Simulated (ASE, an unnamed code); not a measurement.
## GeNCa3/GeOCa3 superlattice along [110] (50 atoms): cheaper and dearer calculations compared

Aim: see how far forces, energy and pressure of GeNCa3/GeOCa3 superlattice along [110] (50 atoms) move when the settings change, and what each change costs. A setting counts as converged where the r.m.s. difference of forces stays under 1 % of the r.m.s. force.

Calculated with the unnamed code; Kohn-Sham DFT, PBE, PAW (set soft_2), plane waves.

Report form: the programs' logs are mostly left out.

## Step 1: Starting point

The cell holds 50 atoms: 10 Ge, 4 N, 30 Ca and 6 O. Its edges and angles: a = 4.728 Å, b = 6.686 Å, c = 33.574 Å, α = 90.0°, β = 90.0°, γ = 90.0°. It derives from Ca3GeN and Ca3GeO. Cubic perovskite-type lattice with in-plane constant 4.728 Å; 2 periods of GeNCa3 and 3 of GeOCa3 along [110], 1 x 1 in-plane cells; the two parts stretched along z by 1.0106 and 1.0; not relaxed, displaced by a Gaussian of 0.02 Å. Regions: GeNCa3, 20 atoms (4 Ge, 4 N and 12 Ca); GeOCa3, 30 atoms (6 O, 18 Ca and 6 Ge).

Structure file:

```xyz
50
Lattice="4.7280 0.0000 0.0000 0.0000 6.6864 0.0000 0.0000 0.0000 33.5738" Properties=species:S:1:pos:R:3 pbc="T T T"
Ge    4.7022    0.0031   33.5654
N     2.3767    6.6821    3.3547
Ca    4.7145    6.6747    3.3517
Ca    2.3859    5.0226    1.6666
Ca    2.3498    1.6764    1.7049
Ge    4.7098    3.3303    3.4057
N     2.3881    3.3464    6.7621
Ca    0.0007    3.3935    6.7624
Ca    2.3336    1.6906    5.0518
Ca    2.3896    5.0162    5.0851
Ge    0.0077    0.0227    6.7470
N     2.3648    6.6733   10.1396
Ca    4.7276    6.6485   10.1423
Ca    2.3972    5.0139    8.4576
Ca    2.3790    1.6862    8.4720
Ge    4.7202    3.3679   10.1279
O     2.3719    3.3334   13.5255
Ca    4.7148    3.3445   13.4886
Ca    2.3527    1.6602   11.8005
Ca    2.3388    5.0106   11.8264
Ge    0.0182    6.6727   13.5222
O     2.3606    6.6389   16.8584
Ca    0.0104    0.0017   16.8335
Ca    2.3631    5.0234   15.1545
Ca    2.3778    1.6724   15.1925
Ge    4.7186    3.3869   16.8399
O     2.3419    3.3561   20.2245
Ca    0.0174    3.2983   20.1946
Ca    2.3575    1.6842   18.4931
Ca    2.3682    5.0480   18.5233
Ge    4.7051    6.6772   20.2154
O     2.4044    6.6863   23.5204
Ca    4.7086    6.6843   23.4949
Ca    2.3776    5.0206   21.8864
Ca    2.4205    1.6496   21.8569
Ge    0.0137    3.3516   23.5493
O     2.3711    3.3362   26.8993
Ca    4.7248    3.3267   26.8986
Ca    2.3535    1.6718   25.2115
Ca    2.3391    5.0145   25.2330
Ge    0.0295    0.0120   26.8882
O     2.3771    0.0041   30.2147
Ca    0.0061    0.0345   30.2365
Ca    2.3625    5.0356   28.5578
Ca    2.3953    1.6340   28.5703
Ge    0.0016    3.3173   30.2281
N     2.3773    3.3488   33.5607
Ca    0.0052    3.3389   33.5482
Ca    2.3864    1.6874   31.8638
Ca    2.3809    5.0109   31.8769
```

What the set-up can't give: The cell is under 6 Å thick along one periodic direction, so every atom has periodic images of itself close by, which move with it. The host structure and its lattice constant were typed by rule, without a check against the phase diagram.

## Step 2: Plane-wave single point

This run is the reference for what follows, at a cutoff of 420 eV.

File input.yaml:

```yaml
crystal:
  lattice:
    - [4.728, 0.0, 0.0]
    - [0.0, 6.6864, 0.0]
    - [0.0, 0.0, 33.57376]
  atoms:
    - { symbol: Ge, position: [0.99455, 0.00047, 0.99975] }
    - { symbol: "N", position: [0.50269, 0.99936, 0.09992] }
    - { symbol: Ca, position: [0.99714, 0.99825, 0.09983] }
    - { symbol: Ca, position: [0.50463, 0.75117, 0.04964] }
    [... 40 atom lines left out ...]
    - { symbol: Ca, position: [0.50661, 0.24437, 0.85097] }
    - { symbol: Ge, position: [0.00034, 0.49612, 0.90035] }
    - { symbol: "N", position: [0.50281, 0.50084, 0.99961] }
    - { symbol: Ca, position: [0.00111, 0.49935, 0.99924] }
    - { symbol: Ca, position: [0.50474, 0.25237, 0.94907] }
    - { symbol: Ca, position: [0.50357, 0.74941, 0.94946] }
kpoints:
  mp_grid: { grid: [3, 2, 1] }
hamiltonian:
  xc: pbe
scf:
  occupations: { method: fermi_dirac, width: 0.025 }
output:
  forces: true
  stress: true
  populations: true
  dos:
    method: { smearing: { sigma: 0.15 } }
    de: 0.1
    projected:
      site_lists:
        Ca: [Ca]
        Ge: [Ge]
        "N": ["N"]
        O: [O]
        GeNCa3: [0, 1, 2, 3, 4, 5, 6, 7, 8, 9, 10, 11, 12, 13, 14, 15, 18, 19, 46, 47]
        GeOCa3: [16, 17, 20, 21, 22, 23, 24, 25, 26, 27, 28, 29, 30, 31, 32, 33, 34, 35, 36, 37, 38, 39, 40, 41, 42, 43, 44, 45, 48, 49]
  eigenvalues: true
  write_density: true
  write_potential: true
  volumetric_format: npy
  elf: true
```

On the command line:

```bash
dft run input.yaml --threads 4 --pin off --max-ram 8192MiB --backend cpu --events-out ev --progress --plain --runs-dir out
```

The job ended after 93 s (4 threads of Arm Neoverse V2, shared host; peak memory 4.4 GiB).

The run gave:

- free energy: -102442.8273 eV
- free energy per atom: -2048.8565 eV/atom
- SCF cycles: 16
- pressure: 1.255 GPa
- r.m.s. force component: 0.1635 eV/Å
- longest force: 0.7672 eV/Å
- Fermi energy: 8.38 eV
- levels partly filled by over 2 per cent: 12
- spilling of the projection: 0.02138

The r.m.s. force component of 0.16 eV/Å and the pressure of 1.3 GPa set the scale for the differences below.

## Step 3: Cutoff 250 eV

The basis is cut, and this run measures the price in accuracy. It goes from 420 to 250 eV.

Changes to input.yaml since step 2:

```diff
@@ -29,5 +29,3 @@
   eigenvalues: true
-  write_density: true
-  write_potential: true
-  volumetric_format: npy
-  elf: true
+basis:
+  ecutwfc: "250 eV"
```

Elapsed: 52 s, on 4 threads; peak memory 2.3 GiB; 2.6 min of CPU time.

The program notes that the cutoff lies under the one recommended for these potentials.

Forces differ from the reference by 11 meV/Å r.m.s., 6.6 % of their size, far over a tolerance of 1 %; the energy by +667 meV/atom and the pressure by +1.1 GPa. The setting is coarser than the default on purpose.

## Step 4: K-mesh 4×3×2

Large cells are often run on few k-points; this run checks whether the reference had enough.

Changes to input.yaml since step 3:

```diff
@@ -8,3 +8,3 @@
 kpoints:
-  mp_grid: { grid: [3, 2, 1] }
+  mp_grid: { grid: [4, 3, 2] }
 hamiltonian:
@@ -18,3 +18,3 @@
   dos:
-    method: { smearing: { sigma: 0.15 } }
+    method: { smearing: { sigma: 0.1 } }
     de: 0.1
@@ -29,3 +29 @@
   eigenvalues: true
-basis:
-  ecutwfc: "250 eV"
```

Elapsed: 4.8 min, on 4 threads; peak memory 6.6 GiB; 19 min of CPU time.

Forces differ from the reference by 14 meV/Å r.m.s., 8.7 % of their size, far over a tolerance of 1 %; the energy by -3.7 meV/atom. It took 4.8 min and 17 cycles; the reference's time can't be set against it, since the two runs asked for unlike analyses. This is the tighter run, so the reference isn't converged in this setting (nor is this run shown to be).

## Step 5: Spin polarised

Spin is switched on, but no starting moments are typed.

Changes to input.yaml since step 4:

```diff
@@ -8,3 +8,3 @@
 kpoints:
-  mp_grid: { grid: [4, 3, 2] }
+  mp_grid: { grid: [3, 2, 1] }
 hamiltonian:
@@ -13,2 +13,3 @@
   occupations: { method: fermi_dirac, width: 0.025 }
+  lower_state_search: "off"
 output:
@@ -29 +30,3 @@
   eigenvalues: true
+magnetization:
+  spin_polarized: true
```

Elapsed: 4.3 min, on 4 threads; peak memory 5.7 GiB.

The program notes that spin was on with no starting moments.

Keys that differ from the reference: magnetization.spin_polarized = true and scf.lower_state_search = "off".

Forces differ from the reference by 3.7 meV/Å r.m.s., 2.3 % of their size. It took 4.3 min and 32 cycles; the reference's time can't be set against it, since the two runs asked for unlike analyses.

Read from the output:

```yaml
free_energy: -102442.8295 eV
free_energy_per_atom: -2048.8566 eV/atom
scf_cycles: 32
pressure: 1.26 GPa
r_m_s_force_component: 0.1641 eV/Å
longest_force: 0.7697 eV/Å
fermi_energy: 8.387 eV
levels_partly_filled_by_over_2_per_cent: 17
total_moment: 1.05 μB
absolute_moment: 1.09 μB
spilling_of_the_projection: 0.02138
```

Length of the force by element:

```csv
element,coordination,atoms,mean length of the force (eV/Å),spread,least,most
Ca,all,30,0.237,0.167,0.0362,0.770
Ge,all,10,0.207,0.129,0.037,0.410
N,all,4,0.257,0.106,0.131,0.390
O,all,6,0.311,0.0688,0.223,0.424
```

By region:

```csv
region,atoms,mean length of the force (eV/Å)
GeNCa3,20,0.211
GeOCa3,30,0.262
```

Magnetic moments by element:

```csv
element,coordination,atoms,mean moment (μB),spread,least,most
Ca,all,30,0.003,0.0031,1.0e-4,0.0091
Ge,all,10,0.0476,0.058,0.0012,0.154
N,all,4,0.002,0.0018,1.0e-4,0.0039
O,all,6,-1.0e-4,1.0e-4,-3.0e-4,0
```

Density of states as counts of states in windows of 1 eV (from the Fermi level), total and the larger projections:

```csv
from (eV),to (eV),total up,total down,GeOCa3,GeNCa3,Ge p,O p,Ca s
-18,-17,2.0,2.0,3.8,0.1,0.0,0.0,0.1
-17,-13,0.0,0.0,0.0,0.0,0.0,0.0,0.0
-13,-12,0.1,0.1,0.0,0.3,0.0,0.0,0.0
-12,-11,3.8,3.8,0.1,7.5,0.0,0.0,0.7
-11,-10,0.0,0.0,0.0,0.1,0.0,0.0,0.0
-10,-8,0.0,0.0,0.0,0.0,0.0,0.0,0.0
-8,-7,7.8,6.7,10.9,3.5,0.0,0.1,2.6
-7,-6,2.2,3.3,1.0,4.4,0.0,0.0,0.5
-6,-5,3.3,3.3,6.3,0.0,0.1,5.5,0.6
-5,-4,13.8,13.8,26.0,0.3,0.3,24.1,1.2
-4,-3,0.9,0.9,1.7,0.0,0.0,1.6,0.0
-3,-2,8.3,7.9,5.9,9.2,5.8,0.3,3.3
-2,-1,14.3,14.3,15.2,10.9,14.4,0.7,3.5
-1,0,18.1,17.7,10.6,20.2,21.7,0.1,1.1
0,1,2.0,2.9,1.3,2.4,2.5,0.0,0.8
1,2,11.6,11.5,5.2,0.9,0.7,0.3,4.8
2,3,24.4,24.0,6.6,3.4,1.3,0.4,6.9
```

Between -26 and -18 eV lie 288 more states.

The stored curve holds about 437 of the 496 electrons; the rest, give or take the few that broadening carries across the Fermi level, lie in deeper levels below its range.

The levels nearest the highest filled one (over half full), pooled over k-points and spins:

```csv
level less the highest filled one (eV),occupation
-0.0514,0.933
-0.0184,0.788
-0.0148,0.764
-0.0114,0.737
-0.0037,0.674
0,0.641
0.0146,0.499
0.0264,0.383
0.0274,0.374
0.041,0.257
0.0504,0.192
0.0515,0.186
```

## Step 6: Cutoff 600 eV

The basis is enlarged, to see how much basis error the reference still holds. It goes from 420 to 600 eV.

Changes to input.yaml since step 5:

```diff
@@ -13,3 +13,2 @@
   occupations: { method: fermi_dirac, width: 0.025 }
-  lower_state_search: "off"
 output:
@@ -19,3 +18,3 @@
   dos:
-    method: { smearing: { sigma: 0.1 } }
+    method: { smearing: { sigma: 0.15 } }
     de: 0.1
@@ -30,3 +29,3 @@
   eigenvalues: true
-magnetization:
-  spin_polarized: true
+basis:
+  ecutwfc: "600 eV"
```

Elapsed: 2.2 min, on 4 threads; peak memory 5.4 GiB.

The program notes that it cut back its work space to fit the memory limit.

Forces differ from the reference by 0.039 meV/Å r.m.s., 0.024 % of their size, well within a tolerance of 1 %; the energy by -1.4 meV/atom.

## Step 7: Accuracy high

The program's preset is set to high. The cutoff stays at 420 eV, so this doesn't test the plane-wave basis.

Changes to input.yaml since step 6:

```diff
@@ -16,5 +16,5 @@
   stress: true
-  populations: true
+  populations: intrinsic
   dos:
-    method: { smearing: { sigma: 0.15 } }
+    method: { smearing: { sigma: 0.08 } }
     de: 0.1
@@ -29,3 +29,2 @@
   eigenvalues: true
-basis:
-  ecutwfc: "600 eV"
+accuracy: high
```

The job ended after 1.9 min (4 threads; peak memory 4.4 GiB; 6 min of CPU time).

Forces differ from the reference by 0.03 meV/Å r.m.s., 0.018 % of their size, well within a tolerance of 1 %.

## Step 8: RPW86 exchange with PBE correlation+rVV10

The model changes to rPW86 exchange with PBE correlation+rVV10: the semilocal functional is swapped along with the treatment of dispersion, so the differences belong to both.

This step: Kohn-Sham DFT, rPW86 exchange with PBE correlation+rVV10, PAW (set soft_2), plane waves (unnamed code).

Changes to input.yaml since step 7:

```diff
@@ -10,3 +10,4 @@
 hamiltonian:
-  xc: pbe
+  xc: { exchange: rpw86, correlation: pbe }
+  dispersion: rvv10
 scf:
@@ -18,3 +19,3 @@
   dos:
-    method: { smearing: { sigma: 0.08 } }
+    method: { smearing: { sigma: 0.15 } }
     de: 0.1
@@ -29,2 +30 @@
   eigenvalues: true
-accuracy: high
```

Elapsed: 1.8 min, on 4 threads; peak memory 4.6 GiB.

Keys that differ from the reference: hamiltonian.dispersion = "rvv10", hamiltonian.xc removed, hamiltonian.xc.correlation = "pbe" and hamiltonian.xc.exchange = "rpw86".

Forces differ from the reference by 11 meV/Å r.m.s., 6.6 % of their size; the pressure by -0.021 GPa.

## Step 9: All settings compared

Differences are against the plane-wave reference (Kohn-Sham DFT, PBE, PAW (set soft_2), plane waves), whose r.m.s. force component is 0.164 eV/Å. Energies are set beside the reference only for runs with its functional, potentials and electron count. The program adds a Pulay correction for the finite basis to its stress, so pressure follows the cutoff otherwise than in a code without one. Times are for 4 threads of Arm Neoverse V2, shared host. The reference's time includes ELF and grids, which some other runs skip.

```csv
run,"Δ force, r.m.s. (meV/Å)",share of r.m.s. force (%),Δ energy (meV/atom),Δ pressure (GPa),cycles,time,host memory (GiB)
reference,-,-,-,-,16,93 s,4.4
cutoff 250 eV,10.7,6.56,667,1.06,16,52 s,2.3
k-mesh 4×3×2,14.3,8.75,-3.66,0.0084,17,4.8 min,6.6
spin polarised,3.69,2.25,-0.045,0.0049,32,4.3 min,5.7
cutoff 600 eV,0.039,0.0238,-1.37,0.0022,16,2.2 min,5.4
accuracy high,0.03,0.0182,0,1.0e-4,21,1.9 min,4.4
rPW86 exchange with PBE correlation+rVV10,10.7,6.57,-,-0.0215,17,1.8 min,4.6
```

## Step 10: The reference in detail

The comparisons rest on this run, so its electronic structure is set out here.

Length of the force by element:

```csv
element,coordination,atoms,mean length of the force (eV/Å),spread,least,most
Ca,all,30,0.236,0.167,0.0357,0.767
Ge,all,10,0.205,0.128,0.0364,0.408
N,all,4,0.255,0.105,0.129,0.388
O,all,6,0.311,0.0688,0.223,0.425
```

By region:

```csv
region,atoms,mean length of the force (eV/Å)
GeNCa3,20,0.209
GeOCa3,30,0.262
```

States in the cell by windows of 1 eV, zero at the Fermi level; the larger projections on atomic orbitals stand beside the total:

```csv
from (eV),to (eV),total,GeOCa3,GeNCa3,Ge p,O p,Ca s,N p
-18,-17,4.8,4.7,0.1,0.0,0.0,0.2,0.0
-17,-13,0.0,0.0,0.0,0.0,0.0,0.0,0.0
-13,-12,0.2,0.0,0.2,0.0,0.0,0.0,0.0
-12,-11,7.6,0.1,7.4,0.0,0.0,0.7,0.0
-11,-10,0.2,0.0,0.2,0.0,0.0,0.0,0.0
-10,-8,0.0,0.0,0.0,0.0,0.0,0.0,0.0
-8,-7,13.1,10.2,2.8,0.0,0.0,2.4,0.0
-7,-6,6.8,1.6,5.1,0.0,0.0,0.7,0.0
-6,-5,5.3,5.0,0.0,0.1,4.4,0.5,0.0
-5,-4,27.6,26.0,0.3,0.3,24.0,1.3,0.1
-4,-3,3.1,2.9,0.0,0.0,2.8,0.0,0.0
-3,-2,14.2,5.1,8.2,5.0,0.2,3.0,4.6
-2,-1,29.1,15.2,11.4,14.4,0.7,3.8,6.9
-1,0,36.5,11.2,20.2,21.9,0.1,1.1,7.8
0,1,5.6,1.4,2.9,3.1,0.0,0.7,0.3
1,2,21.5,4.8,0.9,0.7,0.3,4.4,0.0
2,3,47.8,6.7,3.1,1.3,0.4,6.8,0.3
```

Between -26 and -18 eV lie 287 more states.

The stored curve holds about 436 of the 496 electrons; the rest, give or take the few that broadening carries across the Fermi level, lie in deeper levels below its range.

The levels nearest the highest filled one (over half full), pooled over k-points and spins:

```csv
level less the highest filled one (eV),occupation
-0.0546,1.82
-0.0463,1.76
-0.0164,1.39
-0.0052,1.18
-5.0e-4,1.09
0,1.08
0.0616,0.182
0.0674,0.147
0.0691,0.138
0.0821,0.084
0.242,0
0.392,0
```

Planar average of the electrostatic potential energy along the normal, with the Fermi level as zero, after a running mean with a triangular window 4 Å wide at its base:

```csv
height (Å),potential energy (eV)
0.0,-4.45
0.9,-4.18
1.9,-4.28
2.8,-4.31
3.9,-4.30
4.8,-4.26
5.7,-4.22
6.7,-4.42
7.6,-4.19
8.7,-4.32
9.5,-4.36
10.4,-4.53
11.5,-4.58
12.4,-4.70
13.4,-5.08
14.3,-5.00
15.2,-5.20
16.3,-5.25
17.2,-5.39
18.2,-5.29
19.1,-5.21
20.0,-5.40
21.0,-5.29
21.9,-5.45
23.0,-5.38
23.9,-5.35
24.8,-5.20
25.8,-5.19
26.7,-5.37
27.8,-5.13
28.6,-5.19
29.5,-5.08
30.6,-5.13
31.5,-4.83
32.5,-4.45
33.4,-4.46
```

(Continued in part 2 of 2.)

[Logs are printed without paths, hosts, clocks, repeated set-up lines and the standing remarks that a program may print on its own settings, such as how far it seeks lower states.]

[Hosts, paths, dates, database ids (printed as entryN), source tags and the programs' standing remarks are cut or masked in the printed files.]
